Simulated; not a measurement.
# SiF4 (model structure): what the settings do to the optical spectrum

How far do the settings move the optical read-outs of SiF4 (model structure)? The structure is a model built here, which may or may not match a known phase.

Main program and level: unnamed code; DFT, PBE, plane-wave PAW, default files, scalar-relativistic, independent-particle optical response without local fields.

### 1. Starting point

The cell holds 5 atoms: 1 Si and 4 F. Cell: a = 3.772 Å, b = 5.334 Å, c = 30.801 Å, α = 90.0°, β = 90.0°, γ = 45.0°. All Sn replaced by Si in a single layer of SnF4. Vacuum lies along c. The height across the vacuum is the one that the program set for its solve, not the one typed.

### 2. Relaxation

The structure was built or cut out here, so it is relaxed before any spectrum is computed.

This step: DFT, PBE, plane-wave PAW, default files, scalar-relativistic, relaxation.

input.yaml reads:

```yaml
crystal:
  lattice:
    - [3.77190736, 0.0, 0.0]
    - [3.77190736, 3.77190736, 0.0]
    - [0.0, 0.0, 19.75882]
  atoms:
    - { symbol: Si, position: [0.0, 0.0, 0.5] }
    - { symbol: F, position: [0.5, 0.5, 0.5] }
    - { symbol: F, position: [0.5, 0.0, 0.5] }
    - { symbol: F, position: [0.0, 0.0, 0.58858629] }
    - { symbol: F, position: [0.0, 0.0, 0.41141371] }
  periodic: [true, true, false]
kpoints:
  mp_grid: { grid: [10, 10, 1] }
scf:
  occupations: { method: fermi_dirac, width: 0.05 }
hamiltonian:
  xc: pbe
  pseudopotentials: { kind: paw }
output:
  forces: true
  stress: true
relax:
  f_tol: 0.02
  max_steps: 50
  cell: {}
```

Started as:

```console
$ dft run input.yaml --threads 4 --pin off --max-ram 8192MiB --backend cpu --events-out ev --progress --plain --runs-dir out
```

Numbers of over 12 decimals in the logs are rounded to 6 here.

Output:

```text
[...]
cell:  # Å, volume = 400.5029 Å³
    - [3.605930, 0, 0.0]
    - [3.605930, 3.605930, 0.0]
    - [0.0, 0.0, 30.801442]
  atoms:
    - { symbol: Si, position: [0, 0, 0.320745] }
    - { symbol: F, position: [0.5, 0.5, 0.320745] }
    - { symbol: F, position: [0.5, 0, 0.320745] }
    - { symbol: F, position: [0, 0, 0.372519] }
    - { symbol: F, position: [0, 0, 0.268971] }
[key lines of the parts left out:]
SCF converged after 6 iterations
Free energy (F): -3872.844183 eV
Fermi energy:    -7.181044 eV
P = ½ c Tr σ = -0.0146 N/m
```

Run time: 13 s. Hardware: 4 threads of Intel Xeon 6975P-C (Granite Rapids), shared host; peak memory 0.82 GiB; 47 s of CPU time.

With the open boundary the program solves in a cell lengthened to 30.8 Å along the normal; volumes below are of that cell.

Step by step:

```tsv
step	energy less that of the first step (eV)	largest force component (eV/Å)	volume (Å³)
1	0.0000	3.7779	438.22
2	-0.5857	2.5304	424.51
3	-0.8888	0.6176	412.68
4	-0.9209	0.2301	403.29
5	-0.9231	0.0052	402.46
6*	-0.9096	0.0088	402.46
7	-0.9117	0.0011	400.50
8*	-0.9103	0.0014	400.50
```

Relaxation steps marked * repeat the geometry before them on a plane-wave basis chosen anew for their cell, so energy and pressure can jump there.

The run keeps the 16 symmetry operations that it works with, so distortions that break them were not tested.

```tsv
cell as run	before	after	change
a (Å)	3.772	3.606	-4.4 %
b (Å)	5.334	5.100	-4.4 %
```

The atoms that moved most (Å, along periodic axes as changes of fractional coordinates times the final cell, across vacuum about the mean position):

```tsv
atom	dx	dy	dz	length
F4	0.000	0.000	-0.156	0.156
F5	0.000	0.000	0.156	0.156
```

The relaxation ends with a largest force component of 0.0014 eV/Å.

### 3. Spectrum

With the density converged, the vertical transitions are summed over the zone.

This step: DFT, PBE, plane-wave PAW, default files, scalar-relativistic, independent-particle optical response without local fields.

input.yaml reads:

```yaml
crystal:
  lattice:
    - [3.6059301811, 0.0, 0.0]
    - [3.6059301811, 3.6059301811, 0.0]
    - [0.0, 0.0, 18.19]
  atoms:
    - { symbol: Si, position: [0.0, 0.0, 0.5] }
    - { symbol: F, position: [0.5, 0.5, 0.5] }
    - { symbol: F, position: [0.5, 0.0, 0.5] }
    - { symbol: F, position: [0.0, 0.0, 0.5876694893] }
    - { symbol: F, position: [0.0, 0.0, 0.4123305107] }
kpoints:
  mp_grid: { grid: [10, 10, 1] }
scf:
  occupations: { method: fixed }
hamiltonian:
  xc: pbe
  pseudopotentials: { kind: paw }
output:
  optics:
    e_range: [0, 10]
    de: 0.05
    sigma: 0.1
    nscf_kmesh: { grid: [14, 14, 1] }
    bands: { spectra_wanted_up_to: 10 }
```

Output:

```text
[...]
Crystal: 5 atoms, lattice volume = 236.520 Å³
Basis set: ecut = 420 eV, 4581 PW (Γ)
Bands: 21, of which v1, the nominal top of the filled ones, is band 16 counted from 1 (15 counted from 0)
[...]
k-points: 21 of 100
[...]
SCF 1 converged in 9 iterations: F = -3872.845156 eV  dr2 = 1.64e-13
[...]
SCF converged after 9 iterations
Free energy (F): -3872.845156 eV
[...]
Fermi energy:    -7.937015 eV
[...]
(head of the table of spectra)
# eps_inf(xx yy zz) = 1.274783 1.274783 1.273949
# eps_inf_bands = all
# eps_inf_summed_bands(xx yy zz) = 1.158374 1.158374 1.140225
# eps_inf_completed(xx yy zz) = 1.274783 1.274783 1.273949
# k_sum = mesh_cells
# eps2_relative_error = 0.0014
# eps_inf_relative_error = 0.0085
# f_sum_n_eff(xx yy zz) = 5.341580 5.341580 4.196340 of n_electrons = 32.000000
# f_sum_n_eff_momentum_only(xx yy zz) = 6.183538 6.183538 5.250145
# n_bands = 27
# n_bands_set_by = photon_energy
# valid_up_to_ev = 14.502162
# evaluated_top_ev = 40.050000
# all_electron_strengths = true
# band_completion = completed
# lanczos_steps = 12
# wanted_up_to_ev = 10.000000
# change_inside_cells = 0.0013 (estimated)
```

Wall time 7.4 s (4 threads); peak memory 0.84 GiB; 28 s of CPU time.

Read-outs, printed or worked out from the files:

```
static polarisability along x                         : 0.3978 Å
onset (0.5 % absorbance, or the direct gap if higher) : 7.113 eV
strongest absorbance peak                             : 9.875 eV
peak absorbance                                       : 2.257 %
least direct gap on the mesh                          : 7.113 eV
bands summed                                          : 27
spectra valid up to                                   : 14.50 eV
program's estimate of the k-sum error in Im epsilon   : 0.14 %
electrons in the f-sum                                : 5.342
```

The absorbance of the free sheet, E ∥ x or y by photon energy; read off at these points:

```tsv
photon energy (eV)	absorbance of the free sheet, E ∥ x or y (%)
6.50	0
7.00	0.0561
7.30	0.990
7.50	0.950
8.00	0.862
8.50	0.797
9.00	1.76
9.50	1.85
9.90	2.24
10.00	2.00
```

The absorbance of the free sheet, E ∥ x or y has its highest peak at 9.9 eV. 

### 4. Sum at the mesh points, 14×14×1

Without k·p interpolation the sum runs over the mesh points alone, as most programs do it; it is cheaper and noisier.

Edit input.yaml of step 3 so:

```diff
@@ -24,2 +24,3 @@
     nscf_kmesh: { grid: [14, 14, 1] }
+    kdotp_interpolation: "off"
     bands: { spectra_wanted_up_to: 10 }
```

Output:

```text
[...]
Crystal: 5 atoms, lattice volume = 236.520 Å³
Basis set: ecut = 420 eV, 4581 PW (Γ)
Bands: 21, of which v1, the nominal top of the filled ones, is band 16 counted from 1 (15 counted from 0)
[...]
k-points: 21 of 100
[...]
SCF 1 converged in 9 iterations: F = -3872.845156 eV  dr2 = 1.64e-13
[...]
SCF converged after 9 iterations
Free energy (F): -3872.845156 eV
[...]
Fermi energy:    -7.937015 eV
[...]
(head of the table of spectra)
# eps_inf(xx yy zz) = 1.274860 1.274860 1.274481
# eps_inf_bands = all
# eps_inf_summed_bands(xx yy zz) = 1.158446 1.158446 1.140730
# eps_inf_completed(xx yy zz) = 1.274860 1.274860 1.274481
# k_sum = mesh_points (output.optics.kdotp_interpolation: off)
# eps_inf_relative_error = 0.0035
# f_sum_n_eff(xx yy zz) = 5.344502 5.344502 4.224643 of n_electrons = 32.000000
# f_sum_n_eff_momentum_only(xx yy zz) = 6.185622 6.185622 5.282453
# n_bands = 27
# n_bands_set_by = photon_energy
# valid_up_to_ev = 14.534967
# evaluated_top_ev = 39.950000
# all_electron_strengths = true
# band_completion = completed
# lanczos_steps = 11
# wanted_up_to_ev = 10.000000
```

Run time: 5 s. Hardware: 4 threads; peak memory 0.71 GiB; 18 s of CPU time.

Read-outs, printed or worked out from the files:

* static polarisability along x: 0.3979 Å
* spectra valid up to: 14.53 eV
* electrons in the f-sum: 5.345

The sum runs over mesh points 0.18 Å⁻¹ apart with no interpolation, so peaks are partly noise of the mesh and static values carry its error.

The absorbance of the free sheet has structure finer than the step of the table below, so its rows give means over 0.25 eV, whole bins alone (the curve runs from 0 to 10 eV). Peaks (eV: height): base run 9.900: 2.24; sum at the mesh points, 14×14×1 7.250: 1.12, 7.600: 1.31, 7.950: 1.33, 8.450: 1.18, 9.300: 2.28, 9.750: 2.82.

The runs together. Table of absorbance of the free sheet by photon energy; means over each step:

```tsv
photon energy (eV)	base run (%)	sum at the mesh points, 14×14×1 (%)
6.75	8.2e-5	1.4e-4
7.00	0.153	0.145
7.25	0.898	0.932
7.50	0.951	0.963
7.75	0.904	0.786
8.00	0.862	0.953
8.25	0.825	0.762
8.50	0.797	0.902
8.75	0.935	0.845
9.00	1.69	1.73
9.25	1.80	1.96
9.50	1.85	1.42
9.75	2.07	2.52
```

The static polarisability stays at 0.398 Å and the least direct gap stays at 7.11 eV, in 68 % of the base run's time.

### 5. Spin-orbit coupling

Does spin-orbit coupling matter here? It needs spinor wave functions, so it costs several times more.

This step: DFT, PBE, plane-wave PAW, default files, with spin-orbit coupling, independent-particle optical response without local fields.

Edit input.yaml of step 4 so:

```diff
@@ -17,3 +17,6 @@
   xc: pbe
-  pseudopotentials: { kind: paw }
+  pseudopotentials: { kind: paw_fr }
+magnetization:
+  noncollinear: true
+  spin_orbit: true
 output:
@@ -24,3 +27,2 @@
     nscf_kmesh: { grid: [14, 14, 1] }
-    kdotp_interpolation: "off"
     bands: { spectra_wanted_up_to: 10 }
```

Output:

```text
[...]
Crystal: 5 atoms, lattice volume = 236.520 Å³
Basis set: ecut = 420 eV, 4581 PW (Γ)
Bands: 42, of which v1, the nominal top of the filled ones, is band 32 counted from 1 (31 counted from 0)
[...]
k-points: 21 of 100
[...]
SCF 1 converged in 11 iterations: F = -3872.858609 eV  dr2 = 2.13e-12
[...]
SCF converged after 11 iterations
Magnetization: |M| = 0.0000 μB,  M = (+0.0000, +0.0000, +0.0000) μB
[...]
Free energy (F): -3872.858609 eV
[...]
Fermi energy:    -7.922042 eV
[...]
(head of the table of spectra)
# eps_inf(xx yy zz) = 1.274890 1.274890 1.274322
# eps_inf_bands = all
# eps_inf_summed_bands(xx yy zz) = 1.155334 1.155334 1.137029
# eps_inf_completed(xx yy zz) = 1.274890 1.274890 1.274322
# k_sum = mesh_cells
# eps2_relative_error = 0.0014
# eps_inf_relative_error = 0.0086
# f_sum_n_eff(xx yy zz) = 5.169968 5.169968 4.008329 of n_electrons = 32.000000
# f_sum_n_eff_momentum_only(xx yy zz) = 6.009350 6.009350 5.058661
# n_bands = 53
# n_bands_set_by = photon_energy
# valid_up_to_ev = 14.501503
# evaluated_top_ev = 40.050000
# all_electron_strengths = true
# band_completion = completed
# lanczos_steps = 12
# wanted_up_to_ev = 10.000000
# change_inside_cells = 0.0014 (estimated)
```

Wall time 52 s (4 threads); peak memory 2 GiB; 3.3 min of CPU time.

Numbers from this step:

* onset (0.5 % absorbance, or the direct gap if higher): 7.111 eV
* strongest absorbance peak: 9.874 eV
* peak absorbance: 2.254 %
* least direct gap on the mesh: 7.095 eV
* bands summed: 53
* spectra valid up to: 14.50 eV
* electrons in the f-sum: 5.170

The runs together. Table of absorbance of the free sheet by photon energy; read off at these points:

```tsv
photon energy (eV)	base run (%)	spin-orbit coupling (%)
6.750	0	0
7.000	0.0561	0.0625
7.250	0.977	0.974
7.300	0.990	0.989
7.500	0.950	0.950
7.750	0.903	0.903
8.000	0.862	0.862
8.250	0.825	0.826
8.500	0.797	0.798
8.750	0.836	0.842
9.000	1.76	1.76
9.250	1.79	1.79
9.500	1.85	1.85
9.750	2.06	2.06
9.850	2.24	2.24
9.900	2.24	2.24
10.000	2.00	2.00
```

The static polarisability stays at 0.398 Å, the least direct gap goes from 7.11 to 7.09 eV and the onset stays at 7.11 eV, at 7.1 times the base run's time.

### 6. A changed input

In this try the input is made faulty on purpose, to show what that does.

This step: DFT, PBE, plane-wave PAW, default files, scalar-relativistic, independent-particle optical response without local fields.

Edit input.yaml of step 5 so:

```diff
@@ -15,8 +15,6 @@
   occupations: { method: fixed }
+  max_iter: 60
 hamiltonian:
   xc: pbe
-  pseudopotentials: { kind: paw_fr }
-magnetization:
-  noncollinear: true
-  spin_orbit: true
+  pseudopotentials: { kind: paw }
 output:
@@ -28 +26,2 @@
     bands: { spectra_wanted_up_to: 10 }
+    scheme: lorentzian
```

Output:

```text
Error: YAML parse error: error: line 27 column 5: unknown variant `lorentzian`, expected one of fermi_dirac, gaussian, methfessel_paxton
  --> <input>:27:5
   |
25 |     nscf_kmesh: { grid: [14, 14, 1] }
26 |     bands: { spectra_wanted_up_to: 10 }
27 |     scheme: lorentzian
   |     ^ unknown variant `lorentzian`, expected one of fermi_dirac, gaussian, methfessel_paxton
```

Run time: 0.02 s. Hardware: 4 threads; peak memory 0.03 GiB.

The run ended with an error.

The program's message: “Error: YAML parse error: error: line 27 column 5: unknown variant `lorentzian`, expected one of fermi_dirac, gaussian, methfessel_paxton”

The change that led to it: output.optics.scheme = "lorentzian".

The base run's input doesn't have this fault.

### 7. Cutoff, 600 eV

The plane-wave cutoff bounds the basis of the wave functions.

Edit input.yaml of step 6 so:

```diff
@@ -15,3 +15,2 @@
   occupations: { method: fixed }
-  max_iter: 60
 hamiltonian:
@@ -19,2 +18,4 @@
   pseudopotentials: { kind: paw }
+basis:
+  ecutwfc: 600
 output:
@@ -26,2 +27 @@
     bands: { spectra_wanted_up_to: 10 }
-    scheme: lorentzian
```

Output:

```text
[...]
Crystal: 5 atoms, lattice volume = 236.520 Å³
Basis set: ecut = 600 eV, 7857 PW (Γ)
Bands: 21, of which v1, the nominal top of the filled ones, is band 16 counted from 1 (15 counted from 0)
[...]
k-points: 21 of 100
[...]
SCF 1 converged in 9 iterations: F = -3872.866841 eV  dr2 = 1.24e-12
[...]
SCF converged after 9 iterations
Free energy (F): -3872.866841 eV
[...]
Fermi energy:    -7.936214 eV
[...]
(head of the table of spectra)
# eps_inf(xx yy zz) = 1.274824 1.274824 1.273995
# eps_inf_bands = all
# eps_inf_summed_bands(xx yy zz) = 1.158669 1.158669 1.140495
# eps_inf_completed(xx yy zz) = 1.274824 1.274824 1.273995
# k_sum = mesh_cells
# eps2_relative_error = 0.0016
# eps_inf_relative_error = 0.0087
# f_sum_n_eff(xx yy zz) = 5.358318 5.358318 4.211699 of n_electrons = 32.000000
# f_sum_n_eff_momentum_only(xx yy zz) = 6.201521 6.201521 5.270848
# n_bands = 27
# n_bands_set_by = photon_energy
# valid_up_to_ev = 14.566166
# evaluated_top_ev = 40.050000
# all_electron_strengths = true
# band_completion = completed
# lanczos_steps = 14
# wanted_up_to_ev = 10.000000
# change_inside_cells = 0.0013 (estimated)
```

The job ended after 12 s (4 threads; peak memory 1.1 GiB; 46 s of CPU time).

This step gave:

* static polarisability along x: 0.3978 Å
* onset (0.5 % absorbance, or the direct gap if higher): 7.114 eV
* strongest absorbance peak: 9.876 eV
* peak absorbance: 2.258 %
* least direct gap on the mesh: 7.114 eV
* bands summed: 27
* spectra valid up to: 14.57 eV
* program's estimate of the k-sum error in Im epsilon: 0.16 %
* electrons in the f-sum: 5.358

The runs together. Absorbance of the free sheet against photon energy; read off at these points:

```tsv
photon energy (eV)	base run (%)	cutoff, 600 eV (%)
6.750	0	0
7.000	0.0561	0.0549
7.250	0.977	0.977
7.300	0.990	0.990
7.500	0.950	0.951
7.750	0.903	0.903
8.000	0.862	0.863
8.250	0.825	0.825
8.500	0.797	0.797
8.750	0.836	0.836
9.000	1.76	1.76
9.250	1.79	1.79
9.500	1.85	1.85
9.750	2.06	2.05
9.900	2.24	2.25
10.000	2.00	2.01
```

The static polarisability stays at 0.398 Å, the least direct gap stays at 7.11 eV and the onset stays at 7.11 eV, at 1.6 times the base run's time.

### 8. Scissors of 0.5 eV

A scissors shift moves all empty bands up rigidly, as a cheap stand-in for the quasiparticle correction.

Edit input.yaml of step 7 so:

```diff
@@ -18,4 +18,2 @@
   pseudopotentials: { kind: paw }
-basis:
-  ecutwfc: 600
 output:
@@ -25,2 +23,3 @@
     sigma: 0.1
+    scissors: 0.5
     nscf_kmesh: { grid: [14, 14, 1] }
```

Output:

```text
[...]
Crystal: 5 atoms, lattice volume = 236.520 Å³
Basis set: ecut = 420 eV, 4581 PW (Γ)
Bands: 21, of which v1, the nominal top of the filled ones, is band 16 counted from 1 (15 counted from 0)
[...]
k-points: 21 of 100
[...]
SCF 1 converged in 9 iterations: F = -3872.845156 eV  dr2 = 1.64e-13
[...]
SCF converged after 9 iterations
Free energy (F): -3872.845156 eV
[...]
Fermi energy:    -7.937015 eV
[...]
(head of the table of spectra)
# eps_inf(xx yy zz) = 1.266728 1.266728 1.266493
# eps_inf_bands = all
# eps_inf_summed_bands(xx yy zz) = 1.146375 1.146375 1.128400
# eps_inf_completed(xx yy zz) = 1.266728 1.266728 1.266493
# k_sum = mesh_cells
# eps2_relative_error = 0.0016
# eps_inf_relative_error = 0.0089
# f_sum_n_eff(xx yy zz) = 4.997838 4.997838 3.819814 of n_electrons = 32.000000
# f_sum_n_eff_momentum_only(xx yy zz) = 5.834776 5.834776 4.866613
# n_bands = 26
# n_bands_set_by = photon_energy
# valid_up_to_ev = 14.742606
# evaluated_top_ev = 40.200000
# all_electron_strengths = true
# band_completion = completed
# lanczos_steps = 12
# wanted_up_to_ev = 10.000000
# change_inside_cells = 0.0013 (estimated)
```

Wall time 7.5 s (4 threads); peak memory 0.81 GiB.

Read-outs, printed or worked out from the files:

```
static polarisability along x                         : 0.3861 Å
onset (0.5 % absorbance, or the direct gap if higher) : 7.613 eV
least direct gap on the mesh                          : 7.613 eV
bands summed                                          : 26
spectra valid up to                                   : 14.74 eV
electrons in the f-sum                                : 4.998
```

The runs together. Absorbance of the free sheet against photon energy; read off at these points:

```tsv
photon energy (eV)	base run (%)	scissors of 0.5 eV (%)
6.750	0	0
7.000	0.0561	0
7.250	0.977	0
7.300	0.990	5.1e-6
7.500	0.950	0.0601
7.750	0.903	1.04
8.000	0.862	1.01
8.250	0.825	0.961
8.500	0.797	0.916
8.750	0.836	0.874
9.000	1.76	0.843
9.250	1.79	0.883
9.500	1.85	1.85
9.750	2.06	1.89
9.900	2.24	1.91
10.000	2.00	1.94
```

The static polarisability goes from 0.398 to 0.386 Å, the least direct gap goes from 7.11 to 7.61 eV and the onset goes from 7.11 to 7.61 eV, at about the same cost.

### 9. Cost and result

Missteps, static runs and runs along another axis are left out of this table.

Times are for 4 threads of Intel Xeon 6975P-C (Granite Rapids), shared host. The runs compared:

```tsv
no.	run	static polarisability along x (Å)	least direct gap on the mesh (eV)	time	memory (GiB)
1	spectrum	0.3978	7.113	7.4 s	0.84
2	sum at the mesh points, 14×14×1 (k not converged)	0.3979	7.113	5 s	0.71
3	spin-orbit coupling	0.3979	7.095	52 s	2.0
4	cutoff, 600 eV	0.3978	7.114	12 s	1.1
5	scissors of 0.5 eV	0.3861	7.613	7.5 s	0.81
```

### 10. Summary of results

```yaml
static_polarisability_along_x: 0.398 Å
onset_0p5_absorbance_or_the_direct_gap_if_higher: 7.11 eV
strongest_absorbance_peak: 9.88 eV
peak_absorbance: 2.26 %
```

**Reading.** The static polarisability, missteps apart, moves most in “scissors of 0.5 eV” (-3 %). It changes by under 1 % in “spin-orbit coupling”, “sum at the mesh points, 14×14×1” and “cutoff, 600 eV”. In the base run the highest peak of the absorbance is 2.3 % of normally incident light, at 9.88 eV (E ∥ x, up to 10 eV). Across the runs of step 9 the static polarisability along x runs from 0.386 Å (scissors of 0.5 eV) to 0.398 Å (spin-orbit coupling), while the wall time spans a factor of 10. Excitons and phonon-assisted transitions are missing, and so are local fields; PBE gaps are as a rule too small, which pulls the onset down and the polarisability up. In the base run ε includes the program's bounded estimate of what the bands above those summed add. In the base run the cell is 18.2 Å high, and the in-plane polarisability is (ε − 1) times that height over 4π; a run in another cell uses its own height.

[Logs are printed without paths, hosts, clocks, repeated set-up lines and the standing remarks that a program may print on its own settings, such as how far it seeks lower states.]

[Hosts, paths, dates, database ids (printed as entryN), source tags and the programs' standing remarks are cut or masked in the printed files.]
